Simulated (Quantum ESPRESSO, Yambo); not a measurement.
Two runs on KCl (Sylvite).

It takes space group Fm-3m (No. 225, cubic). The conventional cell has a = 6.293 Å, b = 6.293 Å, c = 6.293 Å, α = 90.00°, β = 90.00°, γ = 90.00°. Nearest to K lie 6 Cl at 3.15 Å. Cl has 6 K at 3.15 Å nearest. Farther neighbours and most contacts between anions are not listed.

```xyz
2
Lattice="0.0000 3.1465 3.1465 3.1465 0.0000 3.1465 3.1465 3.1465 0.0000" Properties=species:S:1:pos:R:3 pbc="T T T"
K     0.0000    0.0000    0.0000
Cl    3.1465    3.1465    3.1465
```

The cell and positions come from the Crystallography Open Database and are kept as given unless a step says otherwise.

The first (Yambo, G0W0 on PBE, norm-conserving files, 4×4×4 mesh, 307 bands, screening to 231.3 eV, Godby-Needs plasmon pole) moved the gap on the mesh from 5.19 eV to 8.19 eV.

What gap does the second give (Yambo, one-shot Hartree-Fock on PBE, norm-conserving files, 4×4×4 mesh, 307 bands, static)?

13.34 eV, that is +5.15 eV from the first. Without screening, exchange opens the gap far too much.

Wall times in the study that this comes from, which may hold more runs than are used here (KCl, 2 atoms, cutoff 66 Ry), all on 4 MPI ranks of Intel Xeon Platinum 8259CL at 2.50GHz (Skylake/Cascade Lake), shared host:

| program | run | level | k-mesh | bands | screening cutoff | frequencies | wall time |
| --- | --- | --- | --- | --- | --- | --- | --- |
| Quantum ESPRESSO's pw.x | SCF | PBE | 6×6×6 | – | – | – | 6.7 s |
| Quantum ESPRESSO's pw.x | states at fixed density | PBE | 4×4×4 | 743 | – | – | 2.2 min |

Each time is that of one step. Some steps read the files of earlier runs, which need not all be listed here.

[Paths, hosts, dates, memory and timing lines, banners, echoed tables and standing remarks are left out of the program output.]

[Logs are printed without paths, hosts, clocks, repeated set-up lines and the standing remarks that a program may print on its own settings, such as how far it seeks lower states.]

[Runs of the session that timed out or met a known fault of the program may be left out.]

[Hosts, paths, dates, database ids (printed as entryN), source tags and the programs' standing remarks are cut or masked in the printed files.]

[This study's Quantum ESPRESSO runs used version 7.5.]
